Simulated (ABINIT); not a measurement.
## Beyond one shot: TePb (Fm-3m)

Aim: iterate the self-energy on TePb (Fm-3m) and follow the gap from cycle to cycle.

Calculated with ABINIT 10.8.3; PBE and many-body steps on it, plane waves.

**Experimental background.**

- Gap 0.19 eV: direct gap at L; earlier experiment (Expt. column of Table 1); 4 K; bulk crystal (literature value) (quoted in “Electronic band structure of epitaxial PbTe (111) thin films observed by angle-resolved photoemission spectroscopy”, 2017, arxiv:1704.07516).

- Gap 0.32 eV: direct gap at L; earlier experiment (Expt. column of Table 1); 300 K; bulk crystal (literature value) (quoted in “Electronic band structure of epitaxial PbTe (111) thin films observed by angle-resolved photoemission spectroscopy”, 2017, arxiv:1704.07516).

- Gap 0.37 eV: thermally activated gap from Seebeck maximum; Seebeck coefficient maximum; bulk crystal (Bridgman-grown p-type crystal, maximum near 450-500 K) (“Site-Specific Contributions to the Band Inversion in a Topological Crystalline Insulator”, 2015, arxiv:1506.06328).

### Step 1. The starting structure

It takes space group Fm-3m (No. 225, cubic). The conventional cell has a = 6.462 Å, b = 6.462 Å, c = 6.462 Å, α = 90.00°, β = 90.00°, γ = 90.00°. Nearest to Te lie 6 Pb at 3.23 Å. Pb has 6 Te at 3.23 Å nearest. Farther neighbours and most contacts between anions are not listed.

The cell and positions come from the Crystallography Open Database and are kept as given unless a step says otherwise. Spin-orbit coupling is left out unless a step names it.

### Step 2. Empty states on the mesh, 4×4×4 mesh, 277 bands

This step: ABINIT 10.8.3; DFT, PBE, plane waves, norm-conserving pseudopotentials.

The sums over transitions need many empty states on a uniform mesh; this step solves for them.

Contents of run.abi:

```
acell 3*1.0 Angstrom
rprim 
  -0.000000000000 3.231000000000 3.231000000000
  3.231000000000 0.000000000000 3.231000000000
  3.231000000000 3.231000000000 0.000000000000
ntypat 2
znucl 52 82
natom 2
typat 1 2
xred 
  0.500000000000 0.500000000000 0.500000000000
  0.000000000000 -0.000000000000 -0.000000000000
pp_dirpath "pseudos"
pseudos "Te.upf, Pb.upf"
ecut 39
ngkpt 4 4 4
nshiftk 1
shiftk 0 0 0
kptopt 1
chksymbreak 0
irdden 1
istwfk *1
nband 277
prtvol 0
optdriver 6
gwr_task "HDIAGO"
paral_kgb 0
occopt 1
indata_prefix "in"
outdata_prefix "out"
tmpdata_prefix "tmp"
```

Run with:

```bash
OMP_NUM_THREADS=1 mpirun -n 8 abinit run.abi > log
```

Log:

```text
.Version 10.8.3 of ABINIT. v10.8.2 released Aug 2026.

 Symmetries : space group Fm -3 m (#225); Bravais cF (face-center cubic)
[... echo of the input left out ...]
== DATASET  1 ==================================================================
-   mpi_nproc: 8, omp_nthreads: 1 (-1 if OMP is not activated)

--- !DatasetInfo
iteration_state: {dtset: 1, }
dimensions: {natom: 2, nkpt: 8, mband: 277, nsppol: 1, nspinor: 1, nspden: 1, mpw: 5346, }
cutoff_energies: {ecut:  39.0, pawecutdg:  -1.0, }
[...]
Direct band gap semiconductor
 Fundamental gap:     0.739 (eV)
   VBM:     7.229 (eV) at k: [ 5.0000E-01,  0.0000E+00,  0.0000E+00]
   CBM:     7.968 (eV) at k: [ 5.0000E-01,  0.0000E+00,  0.0000E+00]
 Direct gap:         0.739 (eV) at k: [ 5.0000E-01,  0.0000E+00,  0.0000E+00]

== END DATASET(S) ==============================================================
================================================================================

 -outvars: echo values of variables after computation  --------
           etotal      0.0000000000E+00
            nband         277
             nkpt           8
          spgroup         225
 [... the other variables as echoed above ...]

 Calculation completed.
```

The job ended after 2.9 min (8 MPI ranks of Arm Neoverse N1, shared host; peak memory 12 GiB; 24 min of CPU time).

This step gave:

```yaml
gap: 0.7389 eV
k_of_the_valence_top: 0.5, 0, 0
k_of_the_conduction_bottom: 0.5, 0, 0
least_direct_gap: 0.7389 eV
k_points_computed: 8
lowest_point_of_the_top_converged_band_above_the_valence_top: 123.1187 eV
```

On this mesh the gap is 0.739 eV.

The density comes from a self-consistent run that is not shown.

### Step 3. Screening, 4×4×4 mesh, 269 bands, screening to 195.9 eV

The RPA dielectric matrix is built and inverted for each q.

This step: RPA screening on PBE, plane waves, norm-conserving pseudopotentials.

Changes to run.abi since step 2:

```diff
@@ -20,10 +20,11 @@
 chksymbreak 0
-irdden 1
 istwfk *1
-nband 277
-prtvol 0
-optdriver 6
-gwr_task "HDIAGO"
-paral_kgb 0
 occopt 1
+irdwfk 1
+optdriver 3
+nband 269
+ecuteps 7.2
+inclvkb 2
+awtr 1
+symchi 1
 indata_prefix "in"
```

Log:

```text
.Version 10.8.3 of ABINIT. v10.8.2 released Aug 2026.

 Symmetries : space group Fm -3 m (#225); Bravais cF (face-center cubic)
[... echo of the input left out ...]
== DATASET  1 ==================================================================
-   mpi_nproc: 8, omp_nthreads: 1 (-1 if OMP is not activated)

--- !DatasetInfo
iteration_state: {dtset: 1, }
dimensions: {natom: 2, nkpt: 8, mband: 269, nsppol: 1, nspinor: 1, nspden: 1, mpw: 5346, }
cutoff_energies: {ecut:  39.0, pawecutdg:  -1.0, }
electrons: {nelect:   4.60000000E+01, charge:   0.00000000E+00, occopt:   1.00000000E+00, tsmear:   1.00000000E-02, }

 SCREENING: Calculation of the susceptibility and dielectric matrices

 Based on a program developped by R.W. Godby, V. Olevano, G. Onida, and L. Reining.
 Incorporated in ABINIT by V. Olevano, G.-M. Rignanese, and M. Torrent.
.Using double precision arithmetic ; gwpc =  8

[... cell and pseudopotentials left out ...]
--------------------------------------------------------------------------------

 ==== K-mesh for the wavefunctions ====
 Number of points in the irreducible wedge :     8
[... list of points left out ...]
 Together with 48 symmetry operations and time-reversal symmetry
 yields    64 points in the full Brillouin Zone.

 ==== Q-mesh for the screening function ====
 Number of points in the irreducible wedge :     8
[... list of points left out ...]
 Together with 48 symmetry operations and time-reversal symmetry
 yields    64 points in the full Brillouin Zone.

 setmesh: FFT mesh size selected  =    36x   36x   36
          total number of points  =        46656

 vcoul_init : cutoff-mode = AUXILIARY_FUNCTION
 q-points for optical limit:   1
     1)      0.000010    0.000020    0.000030

- screening: taking advantage of time-reversal symmetry
- Maximum band index for partially occupied states nbvw = 23
- Remaining bands to be divided among processors   nbcw = 246
- Number of bands treated by each node ~30

 Number of electrons calculated from density =   46.0000; Expected =   46.0000
 average of density, n =  0.101046
 r_s =    1.3319
 omega_plasma =   30.6631 [eV]

 calculating chi0 at frequencies [eV] :
  1    0.000000E+00    0.000000E+00
  2    0.000000E+00    3.066308E+01

--------------------------------------------------------------------------------
  q-point number  1        q = ( 0.000000, 0.000000, 0.000000) [r.l.u.]
--------------------------------------------------------------------------------
[... chi0 elements left out ...]
 For q-point:  0.000010 0.000020 0.000030
  dielectric constant =  38.5559
  dielectric constant without local fields =  41.2420

  Average fulfillment of the sum rule on Im[epsilon] for q-point    1 :     80.34  [%]
[... wings left out ...]
  q-point number  2        q = ( 0.250000, 0.000000, 0.000000) [r.l.u.]
--------------------------------------------------------------------------------
[... chi0 elements left out ...]
  Average fulfillment of the sum rule on Im[epsilon] for q-point    2 :     87.14  [%]

 [... 6 further q-points ...]
```

The job ended after 5.4 min (8 MPI ranks; peak memory 3.8 GiB).

This step gave:

- ε∞ with local fields, on this mesh, along the program's q direction: 38.56
- the same without local fields: 41.24
- plasma frequency: 30.66 eV
- plane waves in the screening matrix: 411

Local fields lower ε∞ by 7 %.

### Step 4. G0W0

The self-energy is evaluated for the states that the input lists, and the levels follow from it, in one-shot runs by the linearised quasiparticle equation.

This step: G0W0 on PBE, plane waves, norm-conserving pseudopotentials.

Changes to run.abi since step 3:

```diff
@@ -23,8 +23,17 @@
 irdwfk 1
-optdriver 3
+optdriver 4
 nband 269
+gwcalctyp 0
+ecutsigx 39
+symsigma 1
+nkptgw 2
+kptgw 
+  0.5000000000 0.0000000000 0.0000000000
+  0.0000000000 0.0000000000 0.0000000000
+bdgw 
+  21 26
+  21 26
 ecuteps 7.2
-inclvkb 2
-awtr 1
-symchi 1
+irdscr 1
+ppmodel 1
 indata_prefix "in"
```

Log:

```text
.Version 10.8.3 of ABINIT. v10.8.2 released Aug 2026.

 Symmetries : space group Fm -3 m (#225); Bravais cF (face-center cubic)
[... echo of the input left out ...]
== DATASET  1 ==================================================================
-   mpi_nproc: 8, omp_nthreads: 1 (-1 if OMP is not activated)

--- !DatasetInfo
iteration_state: {dtset: 1, }
dimensions: {natom: 2, nkpt: 8, mband: 269, nsppol: 1, nspinor: 1, nspden: 1, mpw: 5346, }
cutoff_energies: {ecut:  39.0, pawecutdg:  -1.0, }
electrons: {nelect:   4.60000000E+01, charge:   0.00000000E+00, occopt:   1.00000000E+00, tsmear:   1.00000000E-02, }

 SIGMA: Calculation of the GW corrections

 Based on a program developped by R.W. Godby, V. Olevano, G. Onida, and L. Reining.
 Incorporated in ABINIT by V. Olevano, G.-M. Rignanese, and M. Torrent.
.Using double precision arithmetic ; gwpc =  8

[... cell and pseudopotentials left out ...]
--------------------------------------------------------------------------------

 ==== K-mesh for the wavefunctions ====
 Number of points in the irreducible wedge :     8
[... list of points left out ...]
 Together with 48 symmetry operations and time-reversal symmetry
 yields    64 points in the full Brillouin Zone.

 ==== Q-mesh for screening function ====
 Number of points in the irreducible wedge :     8
[... list of points left out ...]
 Together with 48 symmetry operations and time-reversal symmetry
 yields    64 points in the full Brillouin Zone.

 vcoul_init : cutoff-mode = AUXILIARY_FUNCTION
 q-points for optical limit:   1
     1)      0.000010    0.000020    0.000030
 setmesh: FFT mesh size selected  =    50x   50x   50
          total number of points  =       125000

 Number of electrons calculated from density =   46.0000; Expected =   46.0000
 average of density, n =  0.101046
 r_s =    1.3319
 omega_plasma =   30.6631 [eV]

 === KS Band Gaps ===
  >>>> For spin  1
   Minimum direct gap =   0.7389 [eV], located at k-point      :   0.5000  0.0000  0.0000
   Fundamental gap    =   0.7389 [eV], Top of valence bands at :   0.5000  0.0000  0.0000
                                       Bottom of conduction at :   0.5000  0.0000  0.0000
 SIGMA fundamental parameters:
 PLASMON POLE MODEL  1
 number of plane-waves for SigmaX                 5209
 number of plane-waves for SigmaC and W            411
 number of plane-waves for wavefunctions          5209
 number of bands                                   269
 number of independent spin polarizations            1
 number of spinorial components                      1
 number of k-points in IBZ                           8
 number of q-points in IBZ                           8
 number of symmetry operations                      48
 number of k-points in BZ                           64
 number of q-points in BZ                           64
 number of frequencies for dSigma/dE                 9
 frequency step for dSigma/dE [eV]                0.25
 number of omega for Sigma on real axis              0
 max omega for Sigma on real axis  [eV]           0.00
 zcut for avoiding poles [eV]                     0.10

 EPSILON^-1 parameters (SCR file):
 dimension of the eps^-1 matrix on file            411
 dimension of the eps^-1 matrix used               411
 number of plane-waves for wavefunctions          5209
 number of bands                                   269
 number of q-points in IBZ                           8
 number of frequencies                               2
 number of real frequencies                          1
 number of imag frequencies                          1

 matrix elements of self-energy operator (all in [eV])

 Perturbative Calculation

--- !SelfEnergy_ee
iteration_state: {dtset: 1, }
kpoint     : [   0.500,    0.000,    0.000, ]
spin       : 1
KS_gap     :    0.739
QP_gap     :    0.927
Delta_QP_KS:    0.188
data: !SigmaeeData |
     Band     E0 <VxcDFT>   SigX SigC(E0)      Z dSigC/dE  Sig(E)    E-E0       E
       21   6.340 -12.692 -14.527   1.085   0.789  -0.267 -13.284  -0.592   5.748
       22   6.340 -12.692 -14.527   1.085   0.789  -0.267 -13.284  -0.592   5.748
       23   7.229 -13.010 -13.885   0.336   0.798  -0.253 -13.440  -0.430   6.799
       24   7.968 -10.337  -7.126  -3.511   0.808  -0.237 -10.579  -0.242   7.725
       25   8.507 -10.665  -7.476  -3.488   0.806  -0.241 -10.906  -0.242   8.265
       26   8.507 -10.665  -7.476  -3.488   0.806  -0.241 -10.906  -0.242   8.265

--- !SelfEnergy_ee
iteration_state: {dtset: 1, }
kpoint     : [   0.000,    0.000,    0.000, ]
spin       : 1
KS_gap     :    5.425
QP_gap     :    5.936
Delta_QP_KS:    0.510
data: !SigmaeeData |
     Band     E0 <VxcDFT>   SigX SigC(E0)      Z dSigC/dE  Sig(E)    E-E0       E
[...]
24  11.309 -11.610  -7.068  -4.664   0.791  -0.264 -11.706  -0.096  11.213
       25  11.309 -11.610  -7.068  -4.664   0.791  -0.264 -11.706  -0.096  11.213
       26  11.309 -11.610  -7.068  -4.664   0.791  -0.264 -11.706  -0.096  11.213

== END DATASET(S) ==============================================================
================================================================================

 -outvars: echo values of variables after computation  --------
           etotal      0.0000000000E+00
            nband         269
             nkpt           8
          spgroup         225
 [... the other variables as echoed above ...]

 Calculation completed.
```

Run time: 69 s. Hardware: 8 MPI ranks; peak memory 3.4 GiB.

This step gave:

```yaml
g0w0_gap_on_the_points_computed: 0.9260 eV
starting_gap_on_the_mesh: 0.7389 eV
k_of_the_valence_top: 0.5, 0, 0
k_of_the_conduction_bottom: 0.5, 0, 0
z_at_the_valence_top: 0.798
z_at_the_conduction_bottom: 0.808
least_direct_g0w0_gap_on_the_computed_points: 0.9260 eV
```

The gap on the mesh goes from 0.74 eV to 0.93 eV, a correction of +0.19 eV.

### Step 5. evGW0, cycle 1

This step: evGW0 on PBE, plane waves, norm-conserving pseudopotentials.

Changes to run.abi since step 4:

```diff
@@ -25,12 +25,24 @@
 nband 269
-gwcalctyp 0
+gwcalctyp 10
 ecutsigx 39
 symsigma 1
-nkptgw 2
+nkptgw 8
 kptgw 
+  0.0000000000 0.0000000000 0.0000000000
+  0.2500000000 0.0000000000 0.0000000000
   0.5000000000 0.0000000000 0.0000000000
-  0.0000000000 0.0000000000 0.0000000000
+  0.2500000000 0.2500000000 0.0000000000
+  0.5000000000 0.2500000000 0.0000000000
+  -0.2500000000 0.2500000000 0.0000000000
+  0.5000000000 0.5000000000 0.0000000000
+  -0.2500000000 0.5000000000 0.2500000000
 bdgw 
-  21 26
-  21 26
+  19 30
+  19 30
+  19 30
+  19 30
+  19 30
+  19 30
+  19 30
+  19 30
 ecuteps 7.2
```

Log:

```text
.Version 10.8.3 of ABINIT. v10.8.2 released Aug 2026.

 Symmetries : space group Fm -3 m (#225); Bravais cF (face-center cubic)
[... echo of the input left out ...]
== DATASET  1 ==================================================================
-   mpi_nproc: 8, omp_nthreads: 1 (-1 if OMP is not activated)

--- !DatasetInfo
iteration_state: {dtset: 1, }
dimensions: {natom: 2, nkpt: 8, mband: 269, nsppol: 1, nspinor: 1, nspden: 1, mpw: 5346, }
cutoff_energies: {ecut:  39.0, pawecutdg:  -1.0, }
electrons: {nelect:   4.60000000E+01, charge:   0.00000000E+00, occopt:   1.00000000E+00, tsmear:   1.00000000E-02, }

 SIGMA: Calculation of the GW corrections

 Based on a program developped by R.W. Godby, V. Olevano, G. Onida, and L. Reining.
 Incorporated in ABINIT by V. Olevano, G.-M. Rignanese, and M. Torrent.
.Using double precision arithmetic ; gwpc =  8

[... cell and pseudopotentials left out ...]
--------------------------------------------------------------------------------

 ==== K-mesh for the wavefunctions ====
 Number of points in the irreducible wedge :     8
[... list of points left out ...]
 Together with 48 symmetry operations and time-reversal symmetry
 yields    64 points in the full Brillouin Zone.

 ==== Q-mesh for screening function ====
 Number of points in the irreducible wedge :     8
[... list of points left out ...]
 Together with 48 symmetry operations and time-reversal symmetry
 yields    64 points in the full Brillouin Zone.

 vcoul_init : cutoff-mode = AUXILIARY_FUNCTION
 q-points for optical limit:   1
     1)      0.000010    0.000020    0.000030
 setmesh: FFT mesh size selected  =    50x   50x   50
          total number of points  =       125000

 Number of electrons calculated from density =   46.0000; Expected =   46.0000
[...]
spin       : 1
KS_gap     :    6.102
QP_gap     :    6.459
Delta_QP_KS:    0.356
data: !SigmaeeData |
     Band     E_DFT   <VxcDFT>   E(N-1)  <Hhartree>   SigX  SigC[E(N-1)]    Z     dSigC/dE  Sig[E(N)]  DeltaE  E(N)_pert E(N)_diago
[...]
--- !SelfEnergy_ee
iteration_state: {dtset: 1, }
kpoint     : [  -0.250,    0.500,    0.250, ]
spin       : 1
KS_gap     :    2.035
QP_gap     :    2.359
Delta_QP_KS:    0.323
data: !SigmaeeData |
     Band     E_DFT   <VxcDFT>   E(N-1)  <Hhartree>   SigX  SigC[E(N-1)]    Z     dSigC/dE  Sig[E(N)]  DeltaE  E(N)_pert E(N)_diago
[...]
29    18.422   -11.321    18.422    29.743    -5.603    -5.772     0.768    -0.302   -11.363    -0.042    18.380    18.293
       30    18.426   -11.114    18.426    29.540    -5.412    -5.836     0.767    -0.304   -11.216    -0.102    18.324    18.367

 New Fermi energy :        2.638166E-01 Ha ,    7.178814E+00 eV

 === QP Band Gaps ===
  >>>> For spin  1
   Minimum direct gap =   0.9780 [eV], located at k-point      :   0.5000  0.0000  0.0000
   Fundamental gap    =   0.9780 [eV], Top of valence bands at :   0.5000  0.0000  0.0000
                                       Bottom of conduction at :   0.5000  0.0000  0.0000

 writing QP data on file : out_QPS

 Convergence of QP corrections
 >>>>> For spin  1 <<<<<
.  kptgw no:  1; Maximum DeltaE = (   0.000   0.000) for band index:  5
.  kptgw no:  2; Maximum DeltaE = (   0.000   0.000) for band index:  4
.  kptgw no:  3; Maximum DeltaE = (  -0.096  -0.000) for band index:  2
[...]
.  kptgw no:  7; Maximum DeltaE = (  -0.236   0.000) for band index:  3
.  kptgw no:  8; Maximum DeltaE = (  -0.206   0.000) for band index:  4

== END DATASET(S) ==============================================================
================================================================================

 -outvars: echo values of variables after computation  --------
           etotal      0.0000000000E+00
            nband         269
             nkpt           8
          spgroup         225
 [... the other variables as echoed above ...]

 Calculation completed.
```

Run time: 16 min. Hardware: 8 MPI ranks; peak memory 4.1 GiB; 2.2 h of CPU time.

This step gave:

| Quantity | Value |
| --- | --- |
| quasiparticle gap on the mesh | 0.9780 eV |
| gap of the density functional on the mesh | 0.7389 eV |
| k of the valence top | 0.5, 0, 0 |
| k of the conduction bottom | 0.5, 0, 0 |
| Z at the valence top | 0.798 |
| Z at the conduction bottom | 0.808 |
| least direct quasiparticle gap on the computed points | 0.9780 eV |

Against G0W0 in ABINIT (4×4×4 mesh, 269 bands, screening to 195.9 eV, Godby-Needs plasmon pole), the gap moves by +0.052 eV. This first cycle still uses the starting levels; it takes the full correction, at all points of the mesh, and its linearised value is 0.926 eV.

### Step 6. evGW0, cycle 2

The corrected levels of the last cycle go back in.

Changes to run.abi since step 5:

```diff
@@ -50,2 +50,3 @@
 ppmodel 1
+irdqps 1
 indata_prefix "in"
```

Log:

```text
.Version 10.8.3 of ABINIT. v10.8.2 released Aug 2026.

 Symmetries : space group Fm -3 m (#225); Bravais cF (face-center cubic)
[... echo of the input left out ...]
== DATASET  1 ==================================================================
-   mpi_nproc: 8, omp_nthreads: 1 (-1 if OMP is not activated)

--- !DatasetInfo
iteration_state: {dtset: 1, }
dimensions: {natom: 2, nkpt: 8, mband: 269, nsppol: 1, nspinor: 1, nspden: 1, mpw: 5346, }
cutoff_energies: {ecut:  39.0, pawecutdg:  -1.0, }
[...]
.  kptgw no:  6; Maximum DeltaE = (  -0.020  -0.000) for band index:  3
.  kptgw no:  7; Maximum DeltaE = (   0.010  -0.000) for band index:  3
.  kptgw no:  8; Maximum DeltaE = (   0.000   0.002) for band index:  3

== END DATASET(S) ==============================================================
================================================================================

 -outvars: echo values of variables after computation  --------
           etotal      0.0000000000E+00
            nband         269
             nkpt           8
          spgroup         225
 [... the other variables as echoed above ...]

 Calculation completed.
```

The job ended after 16 min (8 MPI ranks; peak memory 4.1 GiB; 2.2 h of CPU time).

Numbers from this step:

```
quasiparticle gap on the mesh                         : 0.9560 eV
gap of the density functional on the mesh             : 0.7389 eV
k of the valence top                                  : 0.5, 0, 0
k of the conduction bottom                            : 0.5, 0, 0
least direct quasiparticle gap on the computed points : 0.9560 eV
```

Against the cycle before, the gap moves by −0.022 eV.

(Part 1 of 3 ends here.)

[Paths, hosts, dates, memory and timing lines, banners, echoed tables and standing remarks are left out of the program output.]

[Logs are printed without paths, hosts, clocks, repeated set-up lines and the standing remarks that a program may print on its own settings, such as how far it seeks lower states.]

[Runs of the session that timed out or met a known fault of the program may be left out.]

[Hosts, paths, dates, database ids (printed as entryN), source tags and the programs' standing remarks are cut or masked in the printed files.]

[G0W0 gaps are taken among the corrected bands and points alone; a level outside them can change the order at an edge.]

[Where the unnamed code stands beside ABINIT at settings called matched, ABINIT's density can come from a denser mesh and the files from another edition; pairs whose starting gaps differed by over 0.03 eV were left out, so agreement reads better than it is.]
